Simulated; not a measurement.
**The substitutional impurity vanadium_Al in AlN (P6_3mc) at charge 0**

Wanted: the geometry of vanadium_Al at charge 0 in AlN (P6_3mc), and the states that it brings. We take a cell of 96 host atoms with 1 Al taken out and 1 V put in.

Main program and level: unnamed code; plane-wave PAW DFT, PBE; relaxation and single points of a defect supercell.

### 1. Set-up

The cell holds 96 atoms: 47 Al, 48 N and 1 V. Cell: a = 10.844 Å, b = 10.844 Å, c = 10.036 Å, α = 90.0°, β = 90.0°, γ = 120.0°. It derives from AlN (space group P6_3mc). Nearest the centre at fractional (0.667, 0.667, 0.500): V77 at 0.00 Å, N82 at 1.90 Å, N84 at 1.90 Å, N83 at 1.90 Å, N92 at 1.91 Å, Al73 at 3.09 Å, Al75 at 3.09 Å, Al74 at 3.09 Å.

Screening for the image-charge correction: ε∞ = (4.48, 4.48, 4.70), ε0 = (8.29, 8.29, 9.84), from a response run on this crystal (DFPT, PBE) at that run's own cell.

The cell's shortest repeat is 10.0 Å.

### 2. Relaxing the atoms, PBE

Random displacements of about 0.05 Å break the site symmetry at the start, so that the relaxation can reach a distorted minimum if there is one. Forces are taken at the zone centre alone.

The input, q0_M0.relax_smeared/input.yaml:

```yaml
crystal:
  lattice:
    - [9.39088498, 5.42182997, 0.0]
    - [-9.39088498, 5.42182997, 0.0]
    - [0.0, 0.0, 10.03558267]
  atoms:
    - { symbol: Al, position: [0.0, 0.16666667, 0.25010949] }
    - { symbol: Al, position: [0.16666667, 0.0, 0.25010949] }
    - { symbol: Al, position: [0.33333333, 0.33333333, 0.25010949] }
    - { symbol: Al, position: [0.0, 0.33333333, 0.50010948] }
    - { symbol: Al, position: [0.16666667, 0.16666667, 0.50010948] }
    - { symbol: Al, position: [0.33333333, 0.0, 0.50010948] }
    - { symbol: "N", position: [0.0, 0.33333333, 0.19088552] }
    - { symbol: "N", position: [0.16666667, 0.16666667, 0.19088552] }
    - { symbol: "N", position: [0.33333333, 0.0, 0.19088552] }
    - { symbol: "N", position: [0.0, 0.16666667, 0.44088552] }
    - { symbol: "N", position: [0.16666667, 0.0, 0.44088552] }
    - { symbol: "N", position: [0.33333333, 0.33333333, 0.44088552] }
    - { symbol: Al, position: [0.0, 0.16666667, 0.75010949] }
    - { symbol: Al, position: [0.16666667, 0.0, 0.75010949] }
    - { symbol: Al, position: [0.33333333, 0.33333333, 0.75010949] }
    - { symbol: Al, position: [0.0, 0.33333333, 1.00010948] }
    - { symbol: Al, position: [0.16666667, 0.16666667, 1.00010948] }
    - { symbol: Al, position: [0.33333333, 0.0, 1.00010948] }
    - { symbol: "N", position: [0.0, 0.33333333, 0.69088552] }
    - { symbol: "N", position: [0.16666667, 0.16666667, 0.69088552] }
    - { symbol: "N", position: [0.33333333, 0.0, 0.69088552] }
    - { symbol: "N", position: [0.0, 0.16666667, 0.94088552] }
    - { symbol: "N", position: [0.16666667, 0.0, 0.94088552] }
    - { symbol: "N", position: [0.33333333, 0.33333333, 0.94088552] }
    - { symbol: Al, position: [0.0, 0.66666667, 0.25010949] }
    - { symbol: Al, position: [0.16666667, 0.5, 0.25010949] }
    - { symbol: Al, position: [0.33333333, 0.83333333, 0.25010949] }
    - { symbol: Al, position: [0.0, 0.83333333, 0.50010948] }
    - { symbol: Al, position: [0.16666667, 0.66666667, 0.50010948] }
    - { symbol: Al, position: [0.33333333, 0.5, 0.50010948] }
    - { symbol: "N", position: [0.0, 0.83333333, 0.19088552] }
    - { symbol: "N", position: [0.16666667, 0.66666667, 0.19088552] }
    - { symbol: "N", position: [0.33333333, 0.5, 0.19088552] }
    - { symbol: "N", position: [0.0, 0.66666667, 0.44088552] }
    - { symbol: "N", position: [0.16666667, 0.5, 0.44088552] }
    - { symbol: "N", position: [0.33333333, 0.83333333, 0.44088552] }
    - { symbol: Al, position: [0.0, 0.66666667, 0.75010949] }
    - { symbol: Al, position: [0.16666667, 0.5, 0.75010949] }
    - { symbol: Al, position: [0.33333333, 0.83333333, 0.75010949] }
    - { symbol: Al, position: [0.0, 0.83333333, 1.00010948] }
    - { symbol: Al, position: [0.16666667, 0.66666667, 1.00010948] }
    - { symbol: Al, position: [0.33333333, 0.5, 1.00010948] }
    - { symbol: "N", position: [0.0, 0.83333333, 0.69088552] }
    - { symbol: "N", position: [0.16666667, 0.66666667, 0.69088552] }
    - { symbol: "N", position: [0.33333333, 0.5, 0.69088552] }
    - { symbol: "N", position: [0.0, 0.66666667, 0.94088552] }
    - { symbol: "N", position: [0.16666667, 0.5, 0.94088552] }
    - { symbol: "N", position: [0.33333333, 0.83333333, 0.94088552] }
    - { symbol: Al, position: [0.5, 0.16666667, 0.25010949] }
    - { symbol: Al, position: [0.66666667, 0.0, 0.25010949] }
    - { symbol: Al, position: [0.83333333, 0.33333333, 0.25010949] }
    - { symbol: Al, position: [0.5, 0.33333333, 0.50010948] }
    - { symbol: Al, position: [0.66666667, 0.16666667, 0.50010948] }
    - { symbol: Al, position: [0.83333333, 0.0, 0.50010948] }
    - { symbol: "N", position: [0.5, 0.33333333, 0.19088552] }
    - { symbol: "N", position: [0.66666667, 0.16666667, 0.19088552] }
    - { symbol: "N", position: [0.83333333, 0.0, 0.19088552] }
    - { symbol: "N", position: [0.5, 0.16666667, 0.44088552] }
    - { symbol: "N", position: [0.66666667, 0.0, 0.44088552] }
    - { symbol: "N", position: [0.83333333, 0.33333333, 0.44088552] }
    - { symbol: Al, position: [0.5, 0.16666667, 0.75010949] }
    - { symbol: Al, position: [0.66666667, 0.0, 0.75010949] }
    - { symbol: Al, position: [0.83333333, 0.33333333, 0.75010949] }
    - { symbol: Al, position: [0.5, 0.33333333, 1.00010948] }
    - { symbol: Al, position: [0.66666667, 0.16666667, 1.00010948] }
    - { symbol: Al, position: [0.83333333, 0.0, 1.00010948] }
    - { symbol: "N", position: [0.5, 0.33333333, 0.69088552] }
    - { symbol: "N", position: [0.66666667, 0.16666667, 0.69088552] }
    - { symbol: "N", position: [0.83333333, 0.0, 0.69088552] }
    - { symbol: "N", position: [0.5, 0.16666667, 0.94088552] }
    - { symbol: "N", position: [0.66666667, 0.0, 0.94088552] }
    - { symbol: "N", position: [0.83333333, 0.33333333, 0.94088552] }
    - { symbol: Al, position: [0.5, 0.66666667, 0.25010949] }
    - { symbol: Al, position: [0.66666667, 0.5, 0.25010949] }
    - { symbol: Al, position: [0.83333333, 0.83333333, 0.25010949] }
    - { symbol: Al, position: [0.5, 0.83333333, 0.50010948] }
    - { symbol: V, position: [0.66666667, 0.66666667, 0.50010948] }
    - { symbol: Al, position: [0.83333333, 0.5, 0.50010948] }
    - { symbol: "N", position: [0.5, 0.83333333, 0.19088552] }
    - { symbol: "N", position: [0.66666667, 0.66666667, 0.19088552] }
    - { symbol: "N", position: [0.83333333, 0.5, 0.19088552] }
    - { symbol: "N", position: [0.5, 0.66666667, 0.44088552] }
    - { symbol: "N", position: [0.66666667, 0.5, 0.44088552] }
    - { symbol: "N", position: [0.83333333, 0.83333333, 0.44088552] }
    - { symbol: Al, position: [0.5, 0.66666667, 0.75010949] }
    - { symbol: Al, position: [0.66666667, 0.5, 0.75010949] }
    - { symbol: Al, position: [0.83333333, 0.83333333, 0.75010949] }
    - { symbol: Al, position: [0.5, 0.83333333, 1.00010948] }
    - { symbol: Al, position: [0.66666667, 0.66666667, 1.00010948] }
    - { symbol: Al, position: [0.83333333, 0.5, 1.00010948] }
    - { symbol: "N", position: [0.5, 0.83333333, 0.69088552] }
    - { symbol: "N", position: [0.66666667, 0.66666667, 0.69088552] }
    - { symbol: "N", position: [0.83333333, 0.5, 0.69088552] }
    - { symbol: "N", position: [0.5, 0.66666667, 0.94088552] }
    - { symbol: "N", position: [0.66666667, 0.5, 0.94088552] }
    - { symbol: "N", position: [0.83333333, 0.83333333, 0.94088552] }
  host:
    repeats: [2, 2, 2]
    atoms:
      - { symbol: Al, position: [0.0, 0.33333333, 0.50021897] }
      - { symbol: Al, position: [0.33333333, 0.0, 0.50021897] }
      # ... 10 more atoms of the perfect host
basis:
  ecutwfc: 420
  xc_grid: 2
hamiltonian:
  xc: pbe
kpoints:
  mp_grid: { grid: [1, 1, 1] }
magnetization:
  spin_polarized: true
  initial_magnetization: 0
  spin_locking: { lock_magnetization: hard }
scf:
  occupations: { method: fermi_dirac, width: 0.01 }
  max_iter: 100
output:
  forces: true
  charged_corrections:
    epsilon: [4.48, 4.48, 4.7]
    static_epsilon: [8.29, 8.29, 9.84]
    defect_position: [0.666667, 0.666667, 0.500109]
relax:
  f_tol: 0.01
  max_steps: 80
  random_displacement: { amplitude: 0.05, seed: 2602 }
checkpoint:
  write: "../q0_M0.relax_smeared.run"
  compress: false
  write_wavefunctions: true
  write_every: 100000
```

Started as:

```console
> dft run input.yaml --threads 4 --pin off --max-ram 9420MiB --backend cpu --events-out ev --progress --plain --runs-dir out
```

Numbers of over 12 decimals in the logs are rounded to 6 here.

Log:

```text
[... repeated set-up lines and file paths are left out, and long positions are rounded to six places ...]
Engine: dft, aarch64-unknown-linux-gnu
Pseudopotentials: kind: paw
Pseudopotential: Al, paw, valence charge 3, recommended cutoff 420 eV (normal), Al.paw
Pseudopotential: N, paw, valence charge 5, recommended cutoff 420 eV (normal), N.paw
Pseudopotential: V, paw, valence charge 13, recommended cutoff 420 eV (normal), V.paw
Functional definition: PBE
  parameter kappa = 0.804
  parameter beta = 0.066725
  exchange = pbe_x(kappa = kappa, mu = beta*pi^2/3)
  correlation = pbe_c(beta = beta)
Crystal: 96 atoms, lattice volume = 1021.939 Å³
Basis set: ecut = 420 eV, 20001 PW (Γ), exchange–correlation on 150×150×144 points (8 copies of the dense FFT grid, shifted against one another)
Bands: 293, of which v1, the nominal top of the filled ones, is band 197 counted from 1 (196 counted from 0)
Symmetry: 1 space group operations
k-points: 1
Non-local potential: Al, projectors of the file, l = 0: 2, l = 1: 2, l = 2: 1
Non-local potential: N, projectors of the file, l = 0: 2, l = 1: 2, l = 2: 1
Non-local potential: V, projectors of the file, l = 0: 3, l = 1: 2, l = 2: 3, l = 3: 1
PAW form: soft (Blöchl's): semilocal exchange-correlation on the pseudo side does not see the compensation charge
PAW one-centre angular grid: Al, 110 points (default); XC on 64 Gauss nodes
PAW one-centre angular grid: N, 110 points (default); XC on 64 Gauss nodes
PAW one-centre angular grid: V, 590 points (default); XC on 64 Gauss nodes
Initial density: superposition of atomic densities (chi_scale 0.1, normalization cell, long waves kept (reshape's long-wave potential 0.26 eV rms))
Initial wavefunctions: pseudopotential atomic-orbital guess
Functional: x = pbe(κ = 0.804, μ = 0.219515), c = pbe(β = 0.066725)
SCF iter   1: F=—  HF=-46802.758128 eV  |F-HF|=—  |Δ(HF+E_count)|=         —  Δρ=6.88e-2 (↑6.88e-2 ↓6.88e-2)  dr2=2.49e2  dr2_m=0.00e0  M=0.000 μB ∫|m|=0.000 μB  β_m=0.30  ethr=3.10e-3  ⟨swp⟩=6.0  Hψ=1122  notcnv=0  defer=55
preconditioner: auto → Kerker (q_TF=auto, 2.328 Å⁻¹)  [metal: Δε(μ)=0.014 eV  Ē_g=13.694 eV  σ=0.010 eV  W_gap=0.34  n_scr=216 (ndim 8)  ℏωp=22.8 eV  f_vac=0.000  D(μ)=88.45/eV (n_scr^D=1080)]
spin=Collinear: Kerker preconditioning applied to the charge; magnetization (m = ρ↑ − ρ↓) channel mixes plain (no charge-response kernel on spin).
SCF iter   2: F=—  HF=-46754.839728 eV  |F-HF|=—  |Δ(HF+E_count)|=    4.79e1  Δρ=3.89e-2 (↑3.89e-2 ↓3.89e-2)  dr2=8.16e1  dr2_m=0.00e0  M=0.000 μB ∫|m|=0.000 μB  β_m=0.47  ethr=3.10e-3  ⟨swp⟩=3.0  Hψ=542  notcnv=0  defer=91
SCF iter   3: F=—  HF=-46736.069197 eV  |F-HF|=—  |Δ(HF+E_count)|=    1.88e1  Δρ=2.41e-2 (↑2.41e-2 ↓2.41e-2)  dr2=1.87e1  dr2_m=0.00e0  M=0.000 μB ∫|m|=0.000 μB  β_m=0.44  ethr=3.10e-3  ⟨swp⟩=3.0  Hψ=542  notcnv=0  defer=91
SCF iter   4: F=—  HF=-46733.275828 eV  |F-HF|=—  |Δ(HF+E_count)|=    2.79e0  Δρ=1.47e-2 (↑1.47e-2 ↓1.47e-2)  dr2=4.59e0  dr2_m=0.00e0  M=0.000 μB ∫|m|=0.000 μB  β_m=0.65  ethr=3.10e-3  ⟨swp⟩=3.0  Hψ=544  notcnv=0  defer=91
SCF iter   5: F=—  HF=-46733.367610 eV  |F-HF|=—  |Δ(HF+E_count)|=   9.18e-2  Δρ=1.25e-2 (↑1.25e-2 ↓1.25e-2)  dr2=3.42e0  dr2_m=0.00e0  M=0.000 μB ∫|m|=0.000 μB  β_m=0.55  ethr=1.17e-3  ⟨swp⟩=3.0  Hψ=549  notcnv=0  defer=88
SCF iter   6: F=—  HF=-46732.917468 eV  |F-HF|=—  |Δ(HF+E_count)|=   4.50e-1  Δρ=9.36e-3 (↑9.36e-3 ↓9.36e-3)  dr2=1.36e0  dr2_m=0.00e0  M=0.000 μB ∫|m|=0.000 μB  β_m=0.78  ethr=8.68e-4  ⟨swp⟩=2.0  Hψ=538  notcnv=0  defer=90
SCF iter   7: F=—  HF=-46732.909283 eV  |F-HF|=—  |Δ(HF+E_count)|=   8.18e-3  Δρ=8.68e-3 (↑8.68e-3 ↓8.68e-3)  dr2=1.17e0  dr2_m=0.00e0  M=0.000 μB ∫|m|=0.000 μB  β_m=0.76  ethr=3.45e-4  ⟨swp⟩=2.0  Hψ=539  notcnv=0  defer=91
SCF iter   8: F=—  HF=-46732.763945 eV  |F-HF|=—  |Δ(HF+E_count)|=   1.45e-1  Δρ=7.61e-3 (↑7.61e-3 ↓7.61e-3)  dr2=8.91e-1  dr2_m=0.00e0  M=0.000 μB ∫|m|=0.000 μB  β_m=0.72  ethr=2.97e-4  ⟨swp⟩=2.0  Hψ=207  notcnv=0  defer=91
SCF iter   9: F=—  HF=-46732.689183 eV  |F-HF|=—  |Δ(HF+E_count)|=   7.48e-2  Δρ=5.38e-3 (↑5.38e-3 ↓5.38e-3)  dr2=4.29e-1  dr2_m=0.00e0  M=0.000 μB ∫|m|=0.000 μB  β_m=0.42  ethr=2.26e-4  ⟨swp⟩=2.0  Hψ=208  notcnv=0  defer=91
SCF iter  10: F=—  HF=-46732.684974 eV  |F-HF|=—  |Δ(HF+E_count)|=   4.21e-3  Δρ=4.95e-3 (↑4.95e-3 ↓4.95e-3)  dr2=3.65e-1  dr2_m=0.00e0  M=0.000 μB ∫|m|=0.000 μB  β_m=0.37  ethr=1.09e-4  ⟨swp⟩=1.0  Hψ=202  notcnv=0  defer=91
SCF iter  11: F=—  HF=-46732.733063 eV  |F-HF|=—  |Δ(HF+E_count)|=   4.81e-2  Δρ=7.27e-3 (↑7.27e-3 ↓7.27e-3)  dr2=7.89e-1  dr2_m=0.00e0  M=0.000 μB ∫|m|=0.000 μB  β_m=0.29  ethr=9.26e-5  ⟨swp⟩=2.0  Hψ=208  notcnv=0  defer=91
SCF iter  12: F=—  HF=-46732.673685 eV  |F-HF|=—  |Δ(HF+E_count)|=   5.94e-2  Δρ=3.45e-4 (↑3.45e-4 ↓3.45e-4)  dr2=1.88e-3  dr2_m=0.00e0  M=0.000 μB ∫|m|=0.000 μB  β_m=0.32  ethr=9.26e-5  ⟨swp⟩=2.0  Hψ=208  notcnv=0  defer=91
SCF iter  13: F=—  HF=-46732.676016 eV  |F-HF|=—  |Δ(HF+E_count)|=   2.33e-3  Δρ=1.81e-3 (↑1.81e-3 ↓1.81e-3)  dr2=4.92e-2  dr2_m=0.00e0  M=0.000 μB ∫|m|=0.000 μB  β_m=0.32  ethr=4.78e-7  ⟨swp⟩=2.0  Hψ=489  notcnv=0  defer=91
SCF iter  14: F=—  HF=-46732.675219 eV  |F-HF|=—  |Δ(HF+E_count)|=   7.97e-4  Δρ=1.08e-3 (↑1.08e-3 ↓1.08e-3)  dr2=1.74e-2  dr2_m=0.00e0  M=0.000 μB ∫|m|=0.000 μB  β_m=0.63  ethr=4.78e-7  ⟨swp⟩=2.0  Hψ=400  notcnv=0  defer=91
SCF iter  15: F=—  HF=-46732.674781 eV  |F-HF|=—  |Δ(HF+E_count)|=   4.39e-4  Δρ=2.27e-4 (↑2.27e-4 ↓2.27e-4)  dr2=7.65e-4  dr2_m=0.00e0  M=0.000 μB ∫|m|=0.000 μB  β_m=0.74  ethr=4.78e-7  ⟨swp⟩=1.0  Hψ=202  notcnv=0  defer=91
SCF iter  16: F=—  HF=-46732.674771 eV  |F-HF|=—  |Δ(HF+E_count)|=   9.99e-6  Δρ=1.41e-4 (↑1.41e-4 ↓1.41e-4)  dr2=3.07e-4  dr2_m=0.00e0  M=0.000 μB ∫|m|=0.000 μB  β_m=0.55  ethr=1.94e-7  ⟨swp⟩=2.0  Hψ=204  notcnv=0  defer=91
SCF iter  17: F=-46732.674760 eV  HF=-46732.674762 eV  |F-HF|=1.88e-6  |Δ(HF+E_count)|=   8.91e-6  Δρ=1.17e-5 (↑1.17e-5 ↓1.17e-5)  dr2=2.41e-6  dr2_m=0.00e0  M=0.000 μB ∫|m|=0.000 μB  ethr=6.35e-10  ⟨swp⟩=2.0  Hψ=698  notcnv=0
SCF 1 converged in 17 iterations: F = -46732.674760 eV  dr2 = 2.41e-6
  greatest PAW one-centre occupation: 1.000 electrons in one spin orbital (limit 2), on the V atom at site 76 (counted from 0), in its partial waves of l = 0
relax step   1: F+E_penalty+E_count = -46732.67475992 eV  Δ(F+E_penalty+E_count) = +0.000e0 eV  max|allowed force component| = 1.615e0 eV/Å  Δτ_max = 0.0000 Å  (17 SCF iters, dr2 threshold 2.50e-6 eV, accepted)
[... the SCF cycles and remarks between the steps are left out from here to the last step ...]
relax step   2: F+E_penalty+E_count = -46734.45317724 eV  Δ(F+E_penalty+E_count) = -1.778e0 eV  max|allowed force component| = 1.032e0 eV/Å  Δτ_max = 0.0581 Å  (13 SCF iters, dr2 threshold 1.00e-4 eV, accepted)
relax step   3: F+E_penalty+E_count = -46735.20933446 eV  Δ(F+E_penalty+E_count) = -7.562e-1 eV  max|allowed force component| = 3.551e-1 eV/Å  Δτ_max = 0.0608 Å  (11 SCF iters, dr2 threshold 6.66e-5 eV, accepted)
relax step   4: F+E_penalty+E_count = -46735.21874159 eV  Δ(F+E_penalty+E_count) = -9.407e-3 eV  max|allowed force component| = 9.357e-2 eV/Å  Δτ_max = 0.0377 Å  (11 SCF iters, dr2 threshold 1.49e-5 eV, accepted)
relax step   5: F+E_penalty+E_count = -46735.21946833 eV  Δ(F+E_penalty+E_count) = -7.267e-4 eV  max|allowed force component| = 4.349e-3 eV/Å  Δτ_max = 0.0140 Å  (11 SCF iters, dr2 threshold 6.08e-7 eV, accepted)
iter 1 solved again at ethr=6.33e-11 eV; its pass at ethr=3.10e-3 eV (dr2=2.50e-7 eV) is discarded
SCF iter   1: F=—  HF=-46735.219469 eV  |F-HF|=—  |Δ(HF+E_count)|=         —  Δρ=1.60e-6 (↑1.60e-6 ↓1.60e-6)  dr2=2.47e-7  dr2_m=0.00e0  M=0.000 μB ∫|m|=0.000 μB  β_m=0.30  ethr=6.33e-11  ⟨swp⟩=1.0  Hψ=813  notcnv=0  defer=89
SCF iter   2: F=—  HF=-46735.219469 eV  |F-HF|=—  |Δ(HF+E_count)|=   1.02e-9  Δρ=5.77e-6 (↑5.77e-6 ↓5.77e-6)  dr2=6.51e-7  dr2_m=0.00e0  M=0.000 μB ∫|m|=0.000 μB  β_m=0.23  ethr=6.27e-11  ⟨swp⟩=2.0  Hψ=204  notcnv=0  defer=89  recentre
SCF iter   3: F=—  HF=-46735.219469 eV  |F-HF|=—  |Δ(HF+E_count)|=   2.81e-9  Δρ=6.44e-6 (↑6.44e-6 ↓6.44e-6)  dr2=7.69e-7  dr2_m=0.00e0  M=0.000 μB ∫|m|=0.000 μB  β_m=0.15  ethr=6.27e-11  ⟨swp⟩=2.0  Hψ=203  notcnv=0  defer=89
SCF iter   4: F=—  HF=-46735.219469 eV  |F-HF|=—  |Δ(HF+E_count)|=   2.42e-8  Δρ=6.82e-7 (↑6.82e-7 ↓6.82e-7)  dr2=1.24e-7  dr2_m=0.00e0  M=0.000 μB ∫|m|=0.000 μB  β_m=0.34  ethr=6.27e-11  ⟨swp⟩=2.0  Hψ=204  notcnv=0  defer=89
SCF iter   5: F=-46735.219468 eV  HF=-46735.219468 eV  |F-HF|=3.44e-8  |Δ(HF+E_count)|=   2.14e-8  Δρ=3.75e-7 (↑3.75e-7 ↓3.75e-7)  dr2=3.75e-8  dr2_m=0.00e0  M=0.000 μB ∫|m|=0.000 μB  ethr=2.54e-11  ⟨swp⟩=3.0  Hψ=521  notcnv=0
SCF 6 converged in 5 iterations: F = -46735.219468 eV  dr2 = 3.75e-8
relax step   6: F+E_penalty+E_count = -46735.21946845 eV  Δ(F+E_penalty+E_count) = -1.268e-7 eV  max|allowed force component| = 4.422e-3 eV/Å  Δτ_max = 0.0000 Å  (5 SCF iters, accepted)
NSCF: frozen V_eff on 1 k-points
the band table was solved once a step of the walk had ended and its energy, with any forces and stress, was formed, with the checks that follow a solve (1373 applications of the Hamiltonian). They found nothing against the state; [...]
SCF converged after 5 iterations
Magnetization: 0.0000 μB (197.0000 up, 197.0000 down)
Absolute magnetization: 0.0000 μB (∫|ρ↑−ρ↓|)
Spin contamination: 0.0000 ħ² per cell (⟨S²⟩ above its minimum at these occupations)
Per-site moments (μB) at R_I (Å): [(0.0, 0.784043), (0.0, 0.784044), (0.0, 0.784219), [... 93 left out ...]
Free energy (F): -46735.219468 eV
Harris-Foulkes:  -46735.219468 eV  (|F-HF|=3.44e-8)
Internal energy: -46735.191743 eV  (E = F + TS)
E sigma→0 (E₀):  -46735.205606 eV
Entropy (-TS):   -0.027726 eV (-0.289 meV/atom)
Fermi energy:    10.434069 (↑ 10.434069, ↓ 10.434069) eV
--- Per-component energies (eV) ---
  E_band       = 449.300283
  E_kinetic    = 7929.844558
  E_local      = -12799.017041  (includes V_loc(G=0)·N_el)
  E_nonlocal   = 2598.565207
  E_hartree    = 4664.357746
  E_xc         = -4966.688501
  E_vxc        = -5302.869703  (∫ρ·V_xc dr)
  E_paw        = -29208.245189  (= ΣΔE_a)
  E_vpaw       = -1305.945348  (= ΣTr[D̂ρ^β])
  E_aug_tail   = 0.004984  (compensation charges beyond the density's cutoff)
  E_ewald      = -14954.013508
  E_smearing   = -0.027726  (= −TS)
  E_closure    = 0.000000  (closes the sum)
  Σ components = -46735.219468   (vs F -46735.219468, Δ=0.00e0)
--- Forces (eV/Å), atoms counted from 1 ---
  atom   1  Al     0.00024461    -0.00013624    -0.00078492
  atom   2  Al    -0.00025922    -0.00007547    -0.00082705
  [... 70 atoms left out ...]
  atom  73  Al    -0.00036588    -0.00005234     0.00072117
  atom  74  Al     0.00068376    -0.00022520     0.00065402
  atom  75  Al    -0.00004955     0.00000566     0.00039117
  [... 1 atom left out ...]
  atom  77  V      0.00047325    -0.00098651     0.00296403
  [... 4 atoms left out ...]
  atom  82  N     -0.00388776    -0.00219205    -0.00169608
  atom  83  N      0.00340367    -0.00184926    -0.00192419
  atom  84  N     -0.00008064     0.00442228    -0.00214049
  atom  85  Al    -0.00193967    -0.00123729     0.00189818
  [... 1 atom left out ...]
  atom  87  Al    -0.00029592     0.00228890     0.00173868
  [... 4 atoms left out ...]
  atom  92  N     -0.00025320     0.00000935    -0.00272001
  [... 4 atoms left out ...]
  max |Σ_I F_I| component: 9.74e-4 eV/Å
--- Band table (eV) ---
  k-point 0 ↑: bands = ["-54.7678", "-28.7695", "-28.7693", "-28.5337", [... 285 left out ...] "17.0696", "17.2075", "17.2075", "17.2437"]
  k-point 0 ↓: bands = ["-54.7678", "-28.7695", "-28.7693", "-28.5337", [... 285 left out ...] "17.0696", "17.2075", "17.2075", "17.2437"]
--- Relaxed structure (6 steps of the walk, 6 accepted, 0 SCFs on fresh bases) ---
  F+E_penalty+E_count = -46735.21946845 eV   max|allowed force component| = 4.422e-3 eV/Å
  atoms:
    - { symbol: Al, position: [0.000279, 0.166890, 0.250290] }
    - { symbol: Al, position: [0.167111, 5.652784965413937e-5, 0.250292] }
    [... 70 atoms left out ...]
    - { symbol: Al, position: [0.498528, 0.666613, 0.248929] }
    - { symbol: Al, position: [0.666833, 0.498310, 0.248933] }
    - { symbol: Al, position: [0.835145, 0.834924, 0.248933] }
    [... 1 atom left out ...]
    - { symbol: V, position: [0.666841, 0.666624, 0.492248] }
    [... 4 atoms left out ...]
    - { symbol: N, position: [0.493245, 0.666618, 0.439435] }
    - { symbol: N, position: [0.666836, 0.493022, 0.439439] }
    - { symbol: N, position: [0.840431, 0.840212, 0.439439] }
    - { symbol: Al, position: [0.500221, 0.666616, 0.750169] }
    [... 1 atom left out ...]
    - { symbol: Al, position: [0.833458, 0.833236, 0.750173] }
    [... 4 atoms left out ...]
    - { symbol: N, position: [0.666841, 0.666619, 0.693453] }
    [... 4 atoms left out ...]
```

Elapsed: 59 s, on 4 threads of Arm Neoverse V1, shared host; peak memory 2 GiB.

(Continued in part 2 of 2.)

[Logs are printed without paths, hosts, clocks, repeated set-up lines and the standing remarks that a program may print on its own settings, such as how far it seeks lower states.]

[Hosts, paths, dates, database ids (printed as entryN), source tags and the programs' standing remarks are cut or masked in the printed files.]

[A defect's name tells the site on which it was built; relaxed atoms can leave that site.]

[For some hosts the program warned that the k-mesh of the response run may be too coarse for force constants and the static dielectric constant; such warnings are not shown here.]
